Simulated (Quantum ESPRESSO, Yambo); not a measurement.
# BiSI (Pnma): changed settings of a GW run in Yambo

A base run on BiSI (Pnma), then changed inputs.

Program: Yambo 5.3.0. Level of theory: LDA and many-body steps on it, plane waves. Results are calculated unless marked as measured.

The database entry behind the starting cell differs from later determinations by our own check (about 0.6 % short), so it need not match the best structure at ambient conditions.

### 1. Set-up

The structure is orthorhombic, space group Pnma (No. 62). Conventional cell: a = 8.460 Å, b = 4.140 Å, c = 10.150 Å, α = 90.00°, β = 90.00°, γ = 90.00°. Nearest to Bi lie 3 S at 2.70 to 2.73 Å and 2 I at 3.00 Å. Nearest to S lie 3 Bi at 2.70 to 2.73 Å. Nearest to I lie 2 Bi at 3.00 Å. Farther neighbours and most contacts between anions are not listed.

Structure file:

```cif
data_structure
_symmetry_space_group_name_H-M 'Pnma'
_symmetry_Int_Tables_number 62
_cell_length_a 8.4600
_cell_length_b 4.1400
_cell_length_c 10.1500
_cell_angle_alpha 90.000
_cell_angle_beta 90.000
_cell_angle_gamma 90.000
_cell_volume 355.50
loop_
_atom_site_label
_atom_site_type_symbol
_atom_site_symmetry_multiplicity
_atom_site_Wyckoff_symbol
_atom_site_fract_x
_atom_site_fract_y
_atom_site_fract_z
_atom_site_occupancy
Bi1 Bi 4 c 0.13000 0.25000 0.87300 1
S1 S 4 c 0.82500 0.25000 0.96000 1
I1 I 4 c 0.48000 0.25000 0.18000 1
```

The cell and positions come from the Crystallography Open Database and are kept as given unless a step says otherwise. Spin-orbit coupling is left out unless a step names it.

### 2. Base

This step: Yambo 5.3.0; G0W0 on LDA, plane waves, norm-conserving pseudopotentials.

G0W0 replaces the xc potential by the self-energy, built once from these orbitals. Only a window of levels is corrected, while the sums run over the empty bands that the input names.

Input file gw1.in:

```
HF_and_locXC
gw0
dyson
ppa
em1d
rim_cut
RandQpts= 1000000
RandGvec= 1 RL
EXXRLvcs= 76 Ry
VXCRLvcs= 304 Ry
Chimod= "HARTREE"
% BndsRnXp
 1 | 234 |
%
NGsBlkXp= 5.5 Ry
% LongDrXp
 1 | 1 | 1 |
%
% GbndRnge
 1 | 234 |
%
DysSolver= "n"
ExtendOut
PPAPntXp= 27.21138 eV
% QPkrange
 3 | 3 | 91 | 94 |
 1 | 1 | 91 | 94 |
%
```

Command:

```sh
$ OMP_NUM_THREADS=2 mpirun -n 16 yambo -F gw1.in -J gw1 -C gw1 > gw1.log
```

Log:

```text
 Yambo, version 5.3.0

 [02] CORE Variables Setup
 =========================

  [... cell, symmetries and grids as in the set-up ...]

  [02.05] Energies & Occupations
  ==============================

  [X] === General ===
  [X] Electronic Temperature                        :  0.000000  0.000000 [eV K]
  [X] Bosonic    Temperature                        :  0.000000  0.000000 [eV K]
  [X] Finite Temperature mode                       : no
  [X] El. density                                   :  0.51758E+24 [cm-3]
  [X] Fermi Level                                   :  8.162952 [eV]

  [X] === Gaps and Widths ===
  [X] Conduction Band Min                           :  1.297323 [eV]
  [X] Valence Band Max                              :  0.000000 [eV]
  [X] Filled Bands                                  :   92
  [X] Empty Bands                                   :   93  234
  [X] Direct Gap                                    :  1.480756 [eV]
  [X] Direct Gap localized at k                     :  1
  [X] Indirect Gap                                  :  1.297323 [eV]
  [X] Indirect Gap between kpts                     :  3  1
  [X] Last valence band width                       :  0.522837 [eV]
  [X] 1st conduction band width                     :  1.322188 [eV]

 [03] Transferred momenta grid and indexing
 ==========================================

 IBZ Q-points                                      :  12
 BZ  Q-points                                      :  16

 K/Q-points units:
 rlu = crystal or reduced units; cc = cartesian coordinates; iku = interal k-units

 Q [ 1]         [rlu]:  0.000000  0.000000  0.000000
 Q [ 2]         [rlu]:  0.000000  0.000000 -0.500000
 Q [ 3]         [rlu]:  0.000000  0.250000  0.000000
 Q [ 4]         [rlu]:  0.000000  0.250000 -0.500000
 Q [ 5]         [rlu]:  0.000000 -0.500000  0.000000
 Q [ 6]         [rlu]:  0.000000 -0.500000 -0.500000
 Q [ 7]         [rlu]: -0.500000  0.000000  0.000000
 Q [ 8]         [rlu]: -0.500000  0.000000 -0.500000
 Q [ 9]         [rlu]: -0.500000  0.250000  0.000000
 Q [10]         [rlu]: -0.500000  0.250000 -0.500000
 Q [11]         [rlu]: -0.500000 -0.500000  0.000000
 Q [12]         [rlu]: -0.500000 -0.500000 -0.500000

 [04] Coloumb potential Random Integration (RIM)
 ===============================================

  [04.01] RIM initialization
  ==========================

  * Diagonal components only detected *

  8 x (sBL volume)        :  0.051698 [a.u.]
  sBZ random points       :  1000000
  Points outside the sBZ  :   7992674
  RL volume               :  0.103397 [a.u.]
  Integrated volume       :  0.103491 [a.u.]

  [04.02] RIM integrals
  =====================

  Gamma point sphere radius             :  0.067573 [a.u.]
  Points outside the sphere             :   800041
  [Int_sBZ(q=0) 1/q^2]*(Vol_sBZ)^(-1/3) =:  7.646662
                                 should be <:  7.795600

  Summary of Coulomb integrals for non-metallic bands |Q|[au] RIM/Bare

  Q [1] 0.100000E-4 0.980895 * Q [2] 0.163789 0.969965
  Q [7] 0.196508 1.078288 * Q [3] 0.200780 1.089895
  Q [8] 0.255817 1.043101 * Q [4] 0.259113 1.048549
  Q [9] 0.280941 1.066128 * Q [10] 0.325200 1.039037
  Q [5] 0.401560 1.028219 * Q [6] 0.433679 1.022153
  Q [11] 0.447064 1.024447 * Q [12] 0.476123 1.019674

 [05] Dipoles
 ============

  [05.01] Setup: observables and procedures
  =========================================

  [WARNING] [x,Vnl] slows the Dipoles computation. To neglect it rename the ns.kb_pp file

 [06] Dynamic Dielectric Matrix (PPA)
 ====================================

 [SLK-Inversion]  Pools        :   4
 [SLK-Inversion]  BLACS grid   :  2  2

 [WR./gw1//ndb.pp]---------------------------------------------------------------
  Brillouin Zone Q/K grids (IBZ/BZ)                :  12  16  12  16
  RL vectors                                       :  31277 [WF]
  Coulomb cutoff potential                         : none
  Electronic Temperature                           :  0.000000 [K]
  Bosonic    Temperature                           :  0.000000 [K]
  PPA    diel. fun.  energies                      : Slater exchange(X)+Perdew & Wang(C)
  wavefunctions                                    : Slater exchange(X)+Perdew & Wang(C)
  Global Gauge                                     : length
  X matrix size                                    :   593
  X band range                                     :    1  234
  X e/h energy range                               : -1.000000 -1.000000 [eV]
  X Time ordering                                  : R
  X Hxc Kernel                                     : HARTREE
  X Drude frequency                                :  0.000000  0.000000
  X poles                                          :  100.0000 [o/o]
  RL vectors in the sum                            :  31277
  [r,Vnl] included                                 : yes
  Field direction                                  :  0.577350E-5  0.577350E-5  0.577350E-5
  BZ energy Double Grid                            : no
  BZ energy DbGd points                            : 0
  BZ Q point size factor                           : -1.000000
  X Optical Averaged directions                    : none

 [07] Local Exchange-Correlation + Non-Local Fock
 ================================================

 [VXC] Plane waves :  214769
 [EXS] Plane waves :  26845

 QP @ state[ 1 ] K range:  1  1
 QP @ state[ 1 ] b range:   91   94
 QP @ state[ 2 ] K range:  3  3
 QP @ state[ 2 ] b range:   91   94

 [xc] Functional : Slater exchange(X)+Perdew & Wang(C)
 [xc] LIBXC used to calculate xc functional
  PP Number of Atomic Species                      :  3
  NLCC RL compoments                               :  214769
  PP Number of Atomic Species                      :  3
  NLCC RL compoments                               :  214769

 [xc] E_xc :  -118.1901 [Ha]
      E_xc :  -236.3802 [Ry]

  Local XC kind (lXC) : Slater exchange(X)+Perdew & Wang(C)
  Non-Local XC kind (nlXC) : Hartree-Fock

  Corrections @ K [1] :  [eV]
 <91|nlXC|91> = -15.16449  0.63570E-18 <91|lXC|91> = -12.85550  0.18882E-15
 <92|nlXC|92> = -14.99257  0.24182E-17 <92|lXC|92> = -12.77666 -0.10104E-23
 <93|nlXC|93> = -8.774918 -0.17095E-17 <93|lXC|93> = -11.98844  0.63472E-21
 <94|nlXC|94> = -9.172384  0.13313E-17 <94|lXC|94> = -12.38862  0.28323E-15

  Corrections @ K [3] :  [eV]
 <91|nlXC|91> = -15.17164 -0.57898E-17 <91|lXC|91> = -13.20678 -0.28323E-15
 <92|nlXC|92> = -15.86204  0.26404E-17 <92|lXC|92> = -13.51662  0.47205E-16
 <93|nlXC|93> = -8.673684  0.19664E-19 <93|lXC|93> = -12.02773 -0.18882E-15
 <94|nlXC|94> = -8.446065  0.19454E-17 <94|lXC|94> = -12.27155  0.56645E-15

 [08] Dyson equation: Newton solver
 ==================================

  [08.01] G0W0 (W PPA)
  ====================

  [  GW  ] Bands range     :    1  234
  [GW/PPA] G damping       :  0.100000 [eV]

  QP @ state[ 1 ] K range:  1  1
  QP @ state[ 1 ] b range:   91   94
  QP @ state[ 2 ] K range:  3  3
  QP @ state[ 2 ] b range:   91   94

   Sc/G bands                                       :    1  234
   Sc/G damping                                     :  0.100000 ev
   Sc bands terminator                              : no
   Sx RL components                                 :  26845

   QP @ state[ 1 ] K range                          :  1  1
   QP @ state[ 1 ] b range                          :   91   94
   QP @ state[ 2 ] K range                          :  3  3
   QP @ state[ 2 ] b range                          :   91   94
   GF energies kind                                 : Slater exchange(X)+Perdew & Wang(C)
   GF WF`s kind                                     : Slater exchange(X)+Perdew & Wang(C)
   Xs energies kind                                 : Slater exchange(X)+Perdew & Wang(C)
   Xs WF`s kind                                     : Slater exchange(X)+Perdew & Wang(C)

 [11] Game Over & Game summary
```

The job ended after 3.9 min (16 MPI ranks of Arm Neoverse V2, shared host; peak memory 43 GiB).

This step gave:

```
G0W0 gap on the points computed              : 2.238 eV
starting gap on the mesh                     : 1.297 eV
k of the valence top                         : 0, 0.25, 0
k of the conduction bottom                   : 0, 0, 0
least direct G0W0 gap on the computed points : 2.395 eV
Z at the valence top                         : 0.7937
Z at the conduction bottom                   : 0.8035
```

The gap on the mesh goes from 1.30 eV to 2.24 eV, a correction of +0.94 eV.

### 3. Damping of G

gw2.in, as its differences from gw1.in of step 2:

```diff
@@ -28 +28,2 @@
 %
+GDamping= 0.5 eV
```

Command:

```sh
$ OMP_NUM_THREADS=2 mpirun -n 16 yambo -F gw2.in -J gw2,gw1_W -C gw2 > gw2.log
```

Log:

```text
 Yambo, version 5.3.0

 [02] CORE Variables Setup
 =========================

  [... cell, symmetries and grids as in the set-up ...]

  [02.05] Energies & Occupations
  ==============================

  [X] === General ===
  [X] Electronic Temperature                        :  0.000000  0.000000 [eV K]
  [X] Bosonic    Temperature                        :  0.000000  0.000000 [eV K]
  [X] Finite Temperature mode                       : no
  [X] El. density                                   :  0.51758E+24 [cm-3]
  [X] Fermi Level                                   :  8.162952 [eV]

  [X] === Gaps and Widths ===
  [X] Conduction Band Min                           :  1.297323 [eV]
  [X] Valence Band Max                              :  0.000000 [eV]
  [X] Filled Bands                                  :   92
  [X] Empty Bands                                   :   93  234
  [X] Direct Gap                                    :  1.480756 [eV]
  [X] Direct Gap localized at k                     :  1
  [X] Indirect Gap                                  :  1.297323 [eV]
  [X] Indirect Gap between kpts                     :  3  1
  [X] Last valence band width                       :  0.522837 [eV]
  [X] 1st conduction band width                     :  1.322188 [eV]

 [03] Transferred momenta grid and indexing
 ==========================================

 IBZ Q-points                                      :  12
 BZ  Q-points                                      :  16

 K/Q-points units:
 rlu = crystal or reduced units; cc = cartesian coordinates; iku = interal k-units

 Q [ 1]         [rlu]:  0.000000  0.000000  0.000000
 Q [ 2]         [rlu]:  0.000000  0.000000 -0.500000
 Q [ 3]         [rlu]:  0.000000  0.250000  0.000000
[...]
Q [ 8]         [rlu]: -0.500000  0.000000 -0.500000
 Q [ 9]         [rlu]: -0.500000  0.250000  0.000000
 Q [10]         [rlu]: -0.500000  0.250000 -0.500000
 Q [11]         [rlu]: -0.500000 -0.500000  0.000000
 Q [12]         [rlu]: -0.500000 -0.500000 -0.500000

 [04] Coloumb potential Random Integration (RIM)
 ===============================================

 Summary of Coulomb integrals for non-metallic bands |Q|[au] RIM/Bare

 Q [1] 0.100000E-4 0.980895 * Q [2] 0.163789 0.969965
 Q [7] 0.196508 1.078288 * Q [3] 0.200780 1.089895
 Q [8] 0.255817 1.043101 * Q [4] 0.259113 1.048549
 Q [9] 0.280941 1.066128 * Q [10] 0.325200 1.039037
 Q [5] 0.401560 1.028219 * Q [6] 0.433679 1.022153
 Q [11] 0.447064 1.024447 * Q [12] 0.476123 1.019674

 [05] Dipoles
 ============

  [05.01] Setup: observables and procedures
  =========================================

 [06] Dynamic Dielectric Matrix (PPA)
 ====================================

   Sc/G bands                                       :    1  234
   Sc/G damping                                     :  0.500000 ev
   Sc bands terminator                              : no
   Sx RL components                                 :  26845

   QP @ state[ 1 ] K range                          :  1  1
   QP @ state[ 1 ] b range                          :   91   94
   QP @ state[ 2 ] K range                          :  3  3
   QP @ state[ 2 ] b range                          :   91   94
   GF energies kind                                 : Slater exchange(X)+Perdew & Wang(C)
   GF WF`s kind                                     : Slater exchange(X)+Perdew & Wang(C)
   Xs energies kind                                 : Slater exchange(X)+Perdew & Wang(C)
   Xs WF`s kind                                     : Slater exchange(X)+Perdew & Wang(C)

 [11] Game Over & Game summary
```

Elapsed: 31 s, on 16 MPI ranks; peak memory 42 GiB; 15 min of CPU time.

Numbers from this step:

```yaml
g0w0_gap_on_the_points_computed: 2.240 eV
starting_gap_on_the_mesh: 1.297 eV
k_of_the_valence_top: 0, 0.25, 0
k_of_the_conduction_bottom: 0, 0, 0
least_direct_g0w0_gap_on_the_computed_points: 2.397 eV
z_at_the_valence_top: 0.7940
z_at_the_conduction_bottom: 0.8037
```

Against G0W0 in Yambo (2×4×2 mesh, 234 bands, screening to 74.8 eV, Godby-Needs plasmon pole), the gap moves by +0.002 eV.

### 4. More G vectors in the random integration

gw4.in, as its differences from gw2.in of step 3:

```diff
@@ -7,3 +7,3 @@
 RandQpts= 1000000
-RandGvec= 1 RL
+RandGvec= 59 RL
 EXXRLvcs= 76 Ry
@@ -28,2 +28,2 @@
 %
-GDamping= 0.5 eV
+QpgFull
```

Command:

```sh
$ OMP_NUM_THREADS=2 mpirun -n 16 yambo -F gw4.in -J gw4,gw1_W -C gw4 > gw4.log
```

Log:

```text
 Yambo, version 5.3.0

 [02] CORE Variables Setup
 =========================

  [... cell, symmetries and grids as in the set-up ...]

  [02.05] Energies & Occupations
  ==============================

  [X] === General ===
  [X] Electronic Temperature                        :  0.000000  0.000000 [eV K]
  [X] Bosonic    Temperature                        :  0.000000  0.000000 [eV K]
  [X] Finite Temperature mode                       : no
  [X] El. density                                   :  0.51758E+24 [cm-3]
[...]
Sx RL components                                 :  26845

   QP @ state[ 1 ] K range                          :  1  1
   QP @ state[ 1 ] b range                          :   91   94
   QP @ state[ 2 ] K range                          :  3  3
   QP @ state[ 2 ] b range                          :   91   94
   GF energies kind                                 : Slater exchange(X)+Perdew & Wang(C)
   GF WF`s kind                                     : Slater exchange(X)+Perdew & Wang(C)
   Xs energies kind                                 : Slater exchange(X)+Perdew & Wang(C)
   Xs WF`s kind                                     : Slater exchange(X)+Perdew & Wang(C)

 [11] Game Over & Game summary
```

Elapsed: 62 s, on 16 MPI ranks; peak memory 43 GiB; 23 min of CPU time.

Numbers from this step:

| Quantity | Value |
| --- | --- |
| G0W0 gap on the points computed | 2.246 eV |
| starting gap on the mesh | 1.297 eV |
| k of the valence top | 0, 0.25, 0 |
| k of the conduction bottom | 0, 0, 0 |
| least direct G0W0 gap on the computed points | 2.400 eV |

Against G0W0 in Yambo (2×4×2 mesh, 234 bands, screening to 74.8 eV, Godby-Needs plasmon pole), the gap moves by +0.007 eV.

### 5. Pole fitted at another frequency

Input file gw6.in:

```
HF_and_locXC
gw0
dyson
ppa
em1d
rim_cut
RandQpts= 1000000
RandGvec= 1 RL
EXXRLvcs= 76 Ry
VXCRLvcs= 304 Ry
Chimod= "HARTREE"
% BndsRnXp
 1 | 234 |
%
NGsBlkXp= 5.5 Ry
% LongDrXp
 1 | 1 | 1 |
%
% GbndRnge
 1 | 234 |
%
DysSolver= "n"
ExtendOut
PPAPntXp= 50 eV
% QPkrange
 3 | 3 | 91 | 94 |
 1 | 1 | 91 | 94 |
%
```

Command:

```sh
$ OMP_NUM_THREADS=2 mpirun -n 16 yambo -F gw6.in -J gw6 -C gw6 > gw6.log
```

Log:

```text
 Yambo, version 5.3.0

 [02] CORE Variables Setup
 =========================

  [... cell, symmetries and grids as in the set-up ...]

  [02.05] Energies & Occupations
  ==============================

  [X] === General ===
  [X] Electronic Temperature                        :  0.000000  0.000000 [eV K]
  [X] Bosonic    Temperature                        :  0.000000  0.000000 [eV K]
  [X] Finite Temperature mode                       : no
  [X] El. density                                   :  0.51758E+24 [cm-3]
[...]
Sx RL components                                 :  26845

   QP @ state[ 1 ] K range                          :  1  1
   QP @ state[ 1 ] b range                          :   91   94
   QP @ state[ 2 ] K range                          :  3  3
   QP @ state[ 2 ] b range                          :   91   94
   GF energies kind                                 : Slater exchange(X)+Perdew & Wang(C)
   GF WF`s kind                                     : Slater exchange(X)+Perdew & Wang(C)
   Xs energies kind                                 : Slater exchange(X)+Perdew & Wang(C)
   Xs WF`s kind                                     : Slater exchange(X)+Perdew & Wang(C)

 [11] Game Over & Game summary
```

Wall time 4 min (16 MPI ranks); peak memory 43 GiB.

Numbers from this step:

```yaml
g0w0_gap_on_the_points_computed: 2.246 eV
starting_gap_on_the_mesh: 1.297 eV
k_of_the_valence_top: 0, 0.25, 0
k_of_the_conduction_bottom: 0, 0, 0
least_direct_g0w0_gap_on_the_computed_points: 2.410 eV
```

Against G0W0 in Yambo (2×4×2 mesh, 234 bands, screening to 74.8 eV, Godby-Needs plasmon pole), the gap moves by +0.007 eV.

(Continued in part 2 of 2.)

[Paths, hosts, dates, memory and timing lines, banners, echoed tables and standing remarks are left out of the program output.]

[Logs are printed without paths, hosts, clocks, repeated set-up lines and the standing remarks that a program may print on its own settings, such as how far it seeks lower states.]

[Runs of the session that timed out or met a known fault of the program may be left out.]

[Hosts, paths, dates, database ids (printed as entryN), source tags and the programs' standing remarks are cut or masked in the printed files.]

[This study's Quantum ESPRESSO runs used version 7.5.]
